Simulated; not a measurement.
# The substitutional impurity I_O in Ga2O3 (R-3c) at charge 0

Aim: the structure, spin and electronic states of I_O in Ga2O3 (R-3c) with charge 0. The model is a cell of 80 host atoms with 1 O taken out and 1 I put in.

Calculated with an electronic-structure code; plane-wave PAW DFT, PBEsol; relaxation and single points of a defect supercell.

## (1) The structure

The cell holds 80 atoms: 32 Ga, 47 O and 1 I. Cell: a = 10.665 Å, b = 10.665 Å, c = 10.665 Å, α = 55.9°, β = 55.9°, γ = 55.9°. It derives from Ga2O3 (space group R-3c). Nearest the centre at fractional (0.625, 0.276, 0.474): I48 at 0.00 Å, Ga1 at 1.93 Å, Ga42 at 1.93 Å, Ga53 at 2.08 Å, Ga54 at 2.08 Å, O80 at 2.62 Å, O19 at 2.62 Å, O15 at 2.72 Å.

Coordinates:

```xyz
80
Lattice="5.0010 2.8873 8.9658 -5.0010 2.8873 8.9658 0.0000 -5.7747 8.9658" Properties=species:S:1:pos:R:3 pbc="T T T"
Ga    0.0000    0.0000   11.5084
Ga    0.0000    0.0000    8.6647
Ga    0.0000    0.0000    1.9403
Ga    0.0000    0.0000    4.7840
O     0.7571    1.5760    5.6036
O     0.9863   -1.4437    5.6036
O    -1.7434   -0.1323    5.6036
O    -0.7571   -1.5760    7.8451
O     1.7434    0.1323    7.8451
O    -0.9863    1.4437    7.8451
Ga    0.0000   -2.8873   15.9913
Ga    0.0000   -2.8873   13.1476
Ga    0.0000   -2.8873    6.4232
Ga    0.0000   -2.8873    9.2670
O     0.7571   -1.3114   10.0866
O     0.9863   -4.3310   10.0866
O    -1.7434   -3.0197   10.0866
O    -0.7571   -4.4633   12.3280
O     1.7434   -2.7550   12.3280
O    -0.9863   -1.4437   12.3280
Ga   -2.5005    1.4437   15.9913
Ga   -2.5005    1.4437   13.1476
Ga   -2.5005    1.4437    6.4232
Ga   -2.5005    1.4437    9.2670
O    -1.7434    3.0197   10.0866
O    -1.5142    0.0000   10.0866
O    -4.2439    1.3114   10.0866
O    -3.2576   -0.1323   12.3280
O    -0.7571    1.5760   12.3280
O    -3.4868    2.8873   12.3280
Ga   -2.5005   -1.4437   20.4742
Ga   -2.5005   -1.4437   17.6305
Ga   -2.5005   -1.4437   10.9061
Ga   -2.5005   -1.4437   13.7499
O    -1.7434    0.1323   14.5695
O    -1.5142   -2.8873   14.5695
O    -4.2439   -1.5760   14.5695
O    -3.2576   -3.0197   16.8109
O    -0.7571   -1.3114   16.8109
O    -3.4868    0.0000   16.8109
Ga    2.5005    1.4437   15.9913
Ga    2.5005    1.4437   13.1476
Ga    2.5005    1.4437    6.4232
Ga    2.5005    1.4437    9.2670
O     3.2576    3.0197   10.0866
O     3.4868    0.0000   10.0866
O     0.7571    1.3114   10.0866
I     1.7434   -0.1323   12.3280
O     4.2439    1.5760   12.3280
O     1.5142    2.8873   12.3280
Ga    2.5005   -1.4437   20.4742
Ga    2.5005   -1.4437   17.6305
Ga    2.5005   -1.4437   10.9061
Ga    2.5005   -1.4437   13.7499
O     3.2576    0.1323   14.5695
O     3.4868   -2.8873   14.5695
O     0.7571   -1.5760   14.5695
O     1.7434   -3.0197   16.8109
O     4.2439   -1.3114   16.8109
O     1.5142    0.0000   16.8109
Ga    0.0000    2.8873   20.4742
Ga    0.0000    2.8873   17.6305
Ga    0.0000    2.8873   10.9061
Ga    0.0000    2.8873   13.7499
O     0.7571    4.4633   14.5695
O     0.9863    1.4437   14.5695
O    -1.7434    2.7550   14.5695
O    -0.7571    1.3114   16.8109
O     1.7434    3.0197   16.8109
O    -0.9863    4.3310   16.8109
Ga    0.0000    0.0000   24.9572
Ga    0.0000    0.0000   22.1134
Ga    0.0000    0.0000   15.3891
Ga    0.0000    0.0000   18.2328
O     0.7571    1.5760   19.0524
O     0.9863   -1.4437   19.0524
O    -1.7434   -0.1323   19.0524
O    -0.7571   -1.5760   21.2938
O     1.7434    0.1323   21.2938
O    -0.9863    1.4437   21.2938
```

The host's dielectric constants go in as inputs: (4.48, 4.48, 4.34) for the electrons alone, (13.08, 13.08, 18.82) with the ions, from a response run on this crystal (DFPT, PBEsol) at that run's own cell.

The cell's shortest repeat is 10.0 Å.

Spin is on, and the cell's moment is fixed at 1 μB.

## (2) Relaxation, PBEsol

Each atom starts 0.05 Å or so off its site in a random direction: a symmetric start keeps its symmetry, and would miss off-centre moves and Jahn–Teller distortions. Forces are taken at one point at (¼, ¼, ¼). The electron count is odd, so at least one spin is unpaired; this run locks the moment at 1 μB.

Input file q0_M1.relax/input.yaml:

```yaml
crystal:
  lattice:
    - [2.50051634, 1.4436738, 4.48291352]
    - [-2.50051634, 1.4436738, 4.48291352]
    - [0.0, -2.88734754, 4.48291354]
  atoms:
    - { symbol: Ga, position: [0.85572467, 0.85572467, 0.85572467] }
    - { symbol: Ga, position: [0.64427533, 0.64427533, 0.64427533] }
    - { symbol: Ga, position: [0.14427533, 0.14427533, 0.14427533] }
    - { symbol: Ga, position: [0.35572467, 0.35572467, 0.35572467] }
    - { symbol: O, position: [0.75, 0.4472156, 0.0527844] }
    - { symbol: O, position: [0.4472156, 0.0527844, 0.75] }
    - { symbol: O, position: [0.0527844, 0.75, 0.4472156] }
    - { symbol: O, position: [0.25, 0.5527844, 0.9472156] }
    - { symbol: O, position: [0.9472156, 0.25, 0.5527844] }
    - { symbol: O, position: [0.5527844, 0.9472156, 0.25] }
  supercell: [2, 2, 2]
  defects: [{ substitution: { at: 47, symbol: I } }]
basis:
  ecutwfc: 420
  xc_grid: 2
hamiltonian:
  xc: pbesol
  pseudopotentials: { kind: paw, paw: { folder: soft_1 }, xc_functional: pbe }
kpoints:
  mp_grid: { grid: [1, 1, 1], shift: [0.25, 0.25, 0.25] }
magnetization:
  spin_polarized: true
  initial_magnetization: 1
  spin_locking: { lock_magnetization: hard }
scf:
  occupations: { method: fixed }
  max_iter: 100
output:
  forces: true
  charged_corrections:
    epsilon: [4.48, 4.48, 4.34]
    static_epsilon: [13.08, 13.08, 18.82]
relax:
  f_tol: 0.02
  max_steps: 80
  random_displacement: { amplitude: 0.05, seed: 9712 }
checkpoint:
  write: "../q0_M1.relax.run"
  compress: false
  write_wavefunctions: true
  write_every: 100000
```

On the command line:

```
> dft run input.yaml --threads 4 --pin off --max-ram 7536MiB --backend cpu --events-out ev --progress --plain --runs-dir out
```

Numbers of over 12 decimals in the logs are rounded to 6 here.

Output:

```text
[... repeated set-up lines and file paths are left out, and long positions are rounded to six places ...]
Engine: dft, x86_64-unknown-linux-gnu
Pseudopotentials: kind: paw
Pseudopotential: Ga, paw, valence charge 13, recommended cutoff 420 eV (normal), soft_1/Ga.paw
Pseudopotential: O, paw, valence charge 6, recommended cutoff 420 eV (normal), soft_1/O.paw
Pseudopotential: I, paw, valence charge 17, recommended cutoff 420 eV (normal), soft_1/I.paw
Functional definition: PBEsol
  exchange = pbesol_x
  correlation = pbesol_c
Crystal: 80 atoms, lattice volume = 776.784 Å³
Basis set: ecut = 420 eV, 15215 PW (Γ), exchange–correlation on 144×144×144 points (8 copies of the dense FFT grid, shifted against one another)
Bands: 438, of which v1, the nominal top of the filled ones, is band 358 counted from 1 (357 counted from 0)
Symmetry: 1 space group operations
k-points: 1
Non-local potential: Ga, projectors of the file, l = 0: 2, l = 1: 2, l = 2: 3, l = 3: 1
Non-local potential: O, projectors of the file, l = 0: 2, l = 1: 2, l = 2: 1
Non-local potential: I, projectors of the file, l = 0: 2, l = 1: 2, l = 2: 2, l = 3: 1
PAW form: soft (Blöchl's): semilocal exchange-correlation on the pseudo side does not see the compensation charge
PAW frozen core: Ga, regenerated for the run's functional, and the local potential with it (the file was generated under x = pbe(κ = 0.804, μ = 0.219515), c = pbe(β = 0.066725))
PAW frozen core: O, regenerated for the run's functional, and the local potential with it (the file was generated under x = pbe(κ = 0.804, μ = 0.219515), c = pbe(β = 0.066725))
PAW frozen core: I, regenerated for the run's functional, and the local potential with it (the file was generated under x = pbe(κ = 0.804, μ = 0.219515), c = pbe(β = 0.066725))
PAW one-centre angular grid: Ga, 590 points (default); XC on 64 Gauss nodes
PAW one-centre angular grid: O, 110 points (default); XC on 64 Gauss nodes
PAW one-centre angular grid: I, 590 points (default); XC on 64 Gauss nodes
Initial density: superposition of atomic densities (chi_scale 0.1, normalization cell, long waves kept (reshape's long-wave potential 0.20 eV rms))
Starting moments: Σ|m| = 1 μB on 80 of 80 sites
Initial wavefunctions: pseudopotential atomic-orbital guess
Functional: x = pbesol(κ = 0.804, μ = 0.123457), c = pbesol(β = 0.046)
SCF iter   1: F=—  HF=-153602.857294 eV  |F-HF|=—  |Δ(HF+E_count)|=         —  Δρ=6.07e-2 (↑5.76e-2 ↓6.07e-2)  dr2=4.66e1  dr2_m=1.99e-2  M=1.000 μB ∫|m|=1.098 μB  β_m=0.30  ethr=3.10e-3  ⟨swp⟩=5.0  Hψ=2918  notcnv=0  defer=154
preconditioner: auto → Resta (q_TF=auto, 2.691 Å⁻¹)  ε∞=4.4  [insulator: Δε(μ)=1.718 eV  Ē_g=19.051 eV  n_scr=276 (ndim 8)  ℏωp=35.4 eV  f_vac=0.000  ε∞_Penn≈4.4]
spin=Collinear: Resta preconditioning applied to the charge; magnetization (m = ρ↑ − ρ↓) channel mixes plain (no charge-response kernel on spin).
SCF iter   2: F=—  HF=-153594.554511 eV  |F-HF|=—  |Δ(HF+E_count)|=    8.30e0  Δρ=4.08e-2 (↑3.85e-2 ↓4.08e-2)  dr2=2.14e1  dr2_m=1.02e-2  M=1.000 μB ∫|m|=1.106 μB  β_m=0.60  ethr=3.10e-3  ⟨swp⟩=3.0  Hψ=1281  notcnv=0  defer=156
SCF iter   3: F=—  HF=-153586.900431 eV  |F-HF|=—  |Δ(HF+E_count)|=    7.65e0  Δρ=7.36e-3 (↑7.20e-3 ↓7.36e-3)  dr2=1.11e0  dr2_m=9.89e-5  M=1.000 μB ∫|m|=1.119 μB  β_m=0.57  ethr=2.99e-3  ⟨swp⟩=2.5  Hψ=1222  notcnv=0  defer=156
SCF iter   4: F=—  HF=-153586.555193 eV  |F-HF|=—  |Δ(HF+E_count)|=   3.45e-1  Δρ=2.23e-3 (↑2.23e-3 ↓2.19e-3)  dr2=1.33e-1  dr2_m=4.75e-5  M=1.000 μB ∫|m|=1.140 μB  β_m=0.73  ethr=1.56e-4  ⟨swp⟩=3.0  Hψ=1571  notcnv=0  defer=157
SCF iter   5: F=—  HF=-153586.651705 eV  |F-HF|=—  |Δ(HF+E_count)|=   9.65e-2  Δρ=1.29e-3 (↑1.29e-3 ↓1.26e-3)  dr2=3.68e-2  dr2_m=4.86e-6  M=1.000 μB ∫|m|=1.142 μB  β_m=0.84  ethr=1.86e-5  ⟨swp⟩=3.0  Hψ=1436  notcnv=0  defer=157
SCF iter   6: F=—  HF=-153586.661803 eV  |F-HF|=—  |Δ(HF+E_count)|=   1.01e-2  Δρ=2.24e-4 (↑2.24e-4 ↓2.13e-4)  dr2=1.35e-3  dr2_m=2.90e-6  M=1.000 μB ∫|m|=1.143 μB  β_m=0.92  ethr=5.15e-6  ⟨swp⟩=2.0  Hψ=1336  notcnv=0  defer=157
SCF iter   7: F=—  HF=-153586.662240 eV  |F-HF|=—  |Δ(HF+E_count)|=   4.37e-4  Δρ=1.35e-4 (↑1.35e-4 ↓1.35e-4)  dr2=4.47e-4  dr2_m=1.03e-7  M=1.000 μB ∫|m|=1.143 μB  β_m=0.81  ethr=1.88e-7  ⟨swp⟩=2.0  Hψ=1507  notcnv=0  defer=157
SCF iter   8: F=—  HF=-153586.662175 eV  |F-HF|=—  |Δ(HF+E_count)|=   6.42e-5  Δρ=4.61e-5 (↑4.61e-5 ↓4.58e-5)  dr2=5.50e-5  dr2_m=1.94e-8  M=1.000 μB ∫|m|=1.143 μB  β_m=0.79  ethr=6.25e-8  ⟨swp⟩=2.0  Hψ=1428  notcnv=0  defer=157
SCF iter   9: F=-153586.662181 eV  HF=-153586.662180 eV  |F-HF|=8.22e-7  |Δ(HF+E_count)|=   4.99e-6  Δρ=1.18e-5 (↑1.18e-5 ↓1.18e-5)  dr2=4.29e-6  dr2_m=5.90e-10  M=1.000 μB ∫|m|=1.143 μB  ethr=1.40e-9  ⟨swp⟩=4.0  Hψ=2780  notcnv=0
SCF 1 converged in 9 iterations: F = -153586.662181 eV  dr2 = 4.29e-6
  greatest PAW one-centre occupation: 1.000 electrons in one spin orbital (limit 2), on the I atom at site 47 (counted from 0), in its partial waves of l = 2
relax step   1: F+E_penalty+E_count = -153586.66218110 eV  Δ(F+E_penalty+E_count) = +0.000e0 eV  max|allowed force component| = 1.613e1 eV/Å  Δτ_max = 0.0000 Å  (9 SCF iters, dr2 threshold 1.00e-5 eV, accepted)
[... the SCF cycles and remarks between the steps are left out from here to the last step ...]
relax step   2: F+E_penalty+E_count = -153593.58468661 eV  Δ(F+E_penalty+E_count) = -6.923e0 eV  max|allowed force component| = 6.343e0 eV/Å  Δτ_max = 0.1945 Å  (6 SCF iters, dr2 threshold 1.00e-4 eV, accepted)
relax step   3: F+E_penalty+E_count = -153597.29112796 eV  Δ(F+E_penalty+E_count) = -3.706e0 eV  max|allowed force component| = 2.159e0 eV/Å  Δτ_max = 0.1979 Å  (6 SCF iters, dr2 threshold 1.00e-4 eV, accepted)
relax step   4: F+E_penalty+E_count = -153598.01571001 eV  Δ(F+E_penalty+E_count) = -7.246e-1 eV  max|allowed force component| = 1.555e-1 eV/Å  Δτ_max = 0.1736 Å  (6 SCF iters, dr2 threshold 1.00e-4 eV, accepted)
relax step   5: F+E_penalty+E_count = -153598.03960346 eV  Δ(F+E_penalty+E_count) = -2.389e-2 eV  max|allowed force component| = 2.691e-2 eV/Å  Δτ_max = 0.0352 Å  (7 SCF iters, dr2 threshold 1.51e-6 eV, accepted)
SCF iter   1: F=—  HF=-153598.041761 eV  |F-HF|=—  |Δ(HF+E_count)|=         —  Δρ=4.37e-4 (↑4.11e-4 ↓4.37e-4)  dr2=1.87e-3  dr2_m=1.64e-6  M=1.000 μB ∫|m|=1.142 μB  β_m=0.30  ethr=2.51e-6  ⟨swp⟩=5.5  Hψ=1973  notcnv=0  defer=157
SCF iter   2: F=—  HF=-153598.041395 eV  |F-HF|=—  |Δ(HF+E_count)|=   3.66e-4  Δρ=3.03e-4 (↑2.85e-4 ↓3.03e-4)  dr2=8.84e-4  dr2_m=8.18e-7  M=1.000 μB ∫|m|=1.142 μB  β_m=0.62  ethr=2.62e-7  ⟨swp⟩=2.0  Hψ=968  notcnv=0  defer=157
SCF iter   3: F=—  HF=-153598.041146 eV  |F-HF|=—  |Δ(HF+E_count)|=   2.49e-4  Δρ=2.67e-5 (↑2.65e-5 ↓2.67e-5)  dr2=1.68e-5  dr2_m=4.95e-9  M=1.000 μB ∫|m|=1.142 μB  β_m=0.65  ethr=1.24e-7  ⟨swp⟩=2.0  Hψ=1338  notcnv=0  defer=157
SCF iter   4: F=—  HF=-153598.040333 eV  |F-HF|=—  |Δ(HF+E_count)|=   8.13e-4  Δρ=1.31e-5 (↑1.31e-5 ↓1.31e-5)  dr2=4.35e-6  dr2_m=1.12e-9  M=1.000 μB ∫|m|=1.142 μB  β_m=0.78  ethr=2.35e-9  ⟨swp⟩=2.0  Hψ=1428  notcnv=0  defer=157
SCF iter   5: F=—  HF=-153598.040334 eV  |F-HF|=—  |Δ(HF+E_count)|=   1.45e-6  Δρ=3.27e-6 (↑3.23e-6 ↓3.27e-6)  dr2=2.86e-7  dr2_m=5.71e-11  M=1.000 μB ∫|m|=1.142 μB  β_m=0.80  ethr=6.08e-10  ⟨swp⟩=2.0  Hψ=1427  notcnv=0  defer=157
SCF iter   6: F=-153598.040334 eV  HF=-153598.040334 eV  |F-HF|=7.14e-8  |Δ(HF+E_count)|=   1.11e-8  Δρ=1.99e-6 (↑1.99e-6 ↓1.99e-6)  dr2=9.93e-8  dr2_m=8.19e-12  M=1.000 μB ∫|m|=1.142 μB  ethr=1.40e-11  ⟨swp⟩=4.0  Hψ=2316  notcnv=0
SCF 6 converged in 6 iterations: F = -153598.040334 eV  dr2 = 9.93e-8
relax step   6: F+E_penalty+E_count = -153598.04033393 eV  Δ(F+E_penalty+E_count) = -7.305e-4 eV  max|allowed force component| = 8.471e-3 eV/Å  Δτ_max = 0.0070 Å  (6 SCF iters, accepted)
NSCF: frozen V_eff on 1 k-points
the band table was solved once a step of the walk had ended and its energy, with any forces and stress, was formed, with the checks that follow a solve (3338 applications of the Hamiltonian). They found nothing against the state; [...]
SCF converged after 6 iterations
Stability checked in part: among states of this total moment the steps that led to this state did not find it unstable. No probe was made; neither looks for a lower state of another moment (fixed_total_moment; see scf.lower_state_search)
Magnetization: 1.0000 μB (358.0000 up, 357.0000 down)
Absolute magnetization: 1.0250 μB (∫|ρ↑−ρ↓|, with the PAW one-centre terms)
Spin contamination: 0.0001 ħ² per cell (⟨S²⟩ above its minimum at these occupations)
Per-site moments (μB) at R_I (Å): [(0.00445329, 0.751024), (0.00522297, 0.784527), (0.00500905, 0.792469), [... 77 left out ...]
Free energy (F): -153598.040334 eV
Harris-Foulkes:  -153598.040334 eV  (|F-HF|=7.14e-8)
Internal energy: -153598.040334 eV  (E = F + TS)
E sigma→0 (E₀):  -153598.040334 eV
Fermi energy:    12.649051 (↑ 12.649051, ↓ 10.146630) eV
--- Per-component energies (eV) ---
  E_band       = -70.309627
  E_kinetic    = 11742.212548
  E_local      = -51858.768462  (includes V_loc(G=0)·N_el)
  E_nonlocal   = -151.377834
  E_hartree    = 31146.108303
  E_xc         = -5426.120583
  E_vxc        = -6162.847948  (∫ρ·V_xc dr)
  E_paw        = -74862.620272  (= ΣΔE_a)
  E_vpaw       = -15931.772539  (= ΣTr[D̂ρ^β])
  E_aug_tail   = 0.027917  (compensation charges beyond the density's cutoff)
  E_ewald      = -64217.187951
  E_core_change = 29.685999  (= ΣΔE_core)
  E_smearing   = -0.000000  (= −TS)
  E_closure    = -0.000000  (closes the sum)
  Σ components = -153598.040334   (vs F -153598.040334, Δ=0.00e0)
--- Forces (eV/Å), atoms counted from 1 ---
  atom   1  Ga     0.00147729     0.00007162     0.00162709
  atom   2  Ga    -0.00042865    -0.00087113    -0.00086805
  [... 12 atoms left out ...]
  atom  15  O      0.00029057     0.00354366     0.00315141
  [... 3 atoms left out ...]
  atom  19  O      0.00224950    -0.00017768     0.00231775
  [... 22 atoms left out ...]
  atom  42  Ga    -0.00046079    -0.00011114    -0.00285148
  [... 5 atoms left out ...]
  atom  48  I      0.00516160    -0.00847017    -0.00014728
  [... 4 atoms left out ...]
  atom  53  Ga    -0.00040209    -0.00119381    -0.00170162
  atom  54  Ga     0.00192568    -0.00051071     0.00143641
  atom  55  O     -0.00221631     0.00062334    -0.00240625
  [... 1 atom left out ...]
  atom  57  O     -0.00122718     0.00185292    -0.00001942
  [... 22 atoms left out ...]
  atom  80  O     -0.00052992    -0.00260967    -0.00136473
  max |Σ_I F_I| component: 5.51e-5 eV/Å
--- Band table (eV) ---
  k-point 0 ↑: bands = ["-34.2805", "-34.2777", "-34.2073", "-34.1697", [... 430 left out ...] "21.1145", "21.1762", "21.2445", "21.3455"]
  k-point 0 ↓: bands = ["-34.2771", "-34.2744", "-34.2032", "-34.1658", [... 430 left out ...] "21.1443", "21.2060", "21.2747", "21.3732"]
--- Relaxed structure (6 steps of the walk, 6 accepted, 0 SCFs on fresh bases) ---
  F+E_penalty+E_count = -153598.04033393 eV   max|allowed force component| = 8.471e-3 eV/Å
  atoms:
    - { symbol: Ga, position: [0.372237, 0.476923, 0.414552] }
    - { symbol: Ga, position: [0.319290, 0.316692, 0.320585] }
    [... 12 atoms left out ...]
    - { symbol: O, position: [0.364050, 0.221556, 0.527453] }
    [... 3 atoms left out ...]
    - { symbol: O, position: [0.470763, 0.119740, 0.780094] }
    [... 22 atoms left out ...]
    - { symbol: Ga, position: [0.876743, 0.335495, 0.273327] }
    [... 5 atoms left out ...]
    - { symbol: I, position: [0.624478, 0.295767, 0.454262] }
    [... 4 atoms left out ...]
    - { symbol: Ga, position: [0.553039, 0.053308, 0.582069] }
    - { symbol: Ga, position: [0.695995, 0.168006, 0.696680] }
    - { symbol: O, position: [0.884998, 0.222629, 0.528409] }
    [... 1 atom left out ...]
    - { symbol: O, position: [0.530294, 0.371266, 0.728546] }
    [... 22 atoms left out ...]
    - { symbol: O, position: [0.778259, 0.969975, 0.630272] }
```

Wall time 4 min (4 threads of Intel Xeon Platinum 8259CL at 2.50GHz (Skylake/Cascade Lake), shared host); peak memory 4.1 GiB.

Relaxation path:

```csv
step,energy less that of the first step (eV),largest force component (eV/Å)
1,0.0000,16.1264
2,-6.9225,6.3431
3,-10.6289,2.1586
4,-11.3535,0.1555
5,-11.3774,0.0269
6,-11.3782,0.0085
```

The atoms that moved most (Å, from the sites as typed, ahead of the random displacement, the mean shift of all atoms taken out):

```csv
atom,dx,dy,dz,length
Ga1,-0.523,0.063,-0.174,0.555
Ga42,0.207,0.483,0.176,0.554
Ga53,-0.001,-0.162,-0.247,0.295
Ga54,0.140,-0.080,0.247,0.295
O7,0.175,0.109,0.136,0.247
O26,-0.182,-0.097,-0.136,0.247
I48,-0.099,0.171,-0.001,0.198
Ga33,-0.138,-0.102,-0.020,0.173
```

The largest force component ends at 0.0085 eV/Å, within the tolerance of 0.02 eV/Å. The energy fell by 11.38 eV, counted from the randomly displaced start.

Neighbours of I48 at the end:

```
atom  distance (Å)
 Ga1         2.384
Ga42         2.384
Ga53         2.494
Ga54         2.494
 O80         2.836
 O19         2.836
 O47         2.842
 O66         2.843
 O15         2.879
 O55         2.880
```

[end of part 1 of 2]

[Logs are printed without paths, hosts, clocks, repeated set-up lines and the standing remarks that a program may print on its own settings, such as how far it seeks lower states.]

[Hosts, paths, dates, database ids (printed as entryN), source tags and the programs' standing remarks are cut or masked in the printed files.]

[A defect's name tells the site on which it was built; relaxed atoms can leave that site.]

[For some hosts the program warned that the k-mesh of the response run may be too coarse for force constants and the static dielectric constant; such warnings are not shown here.]
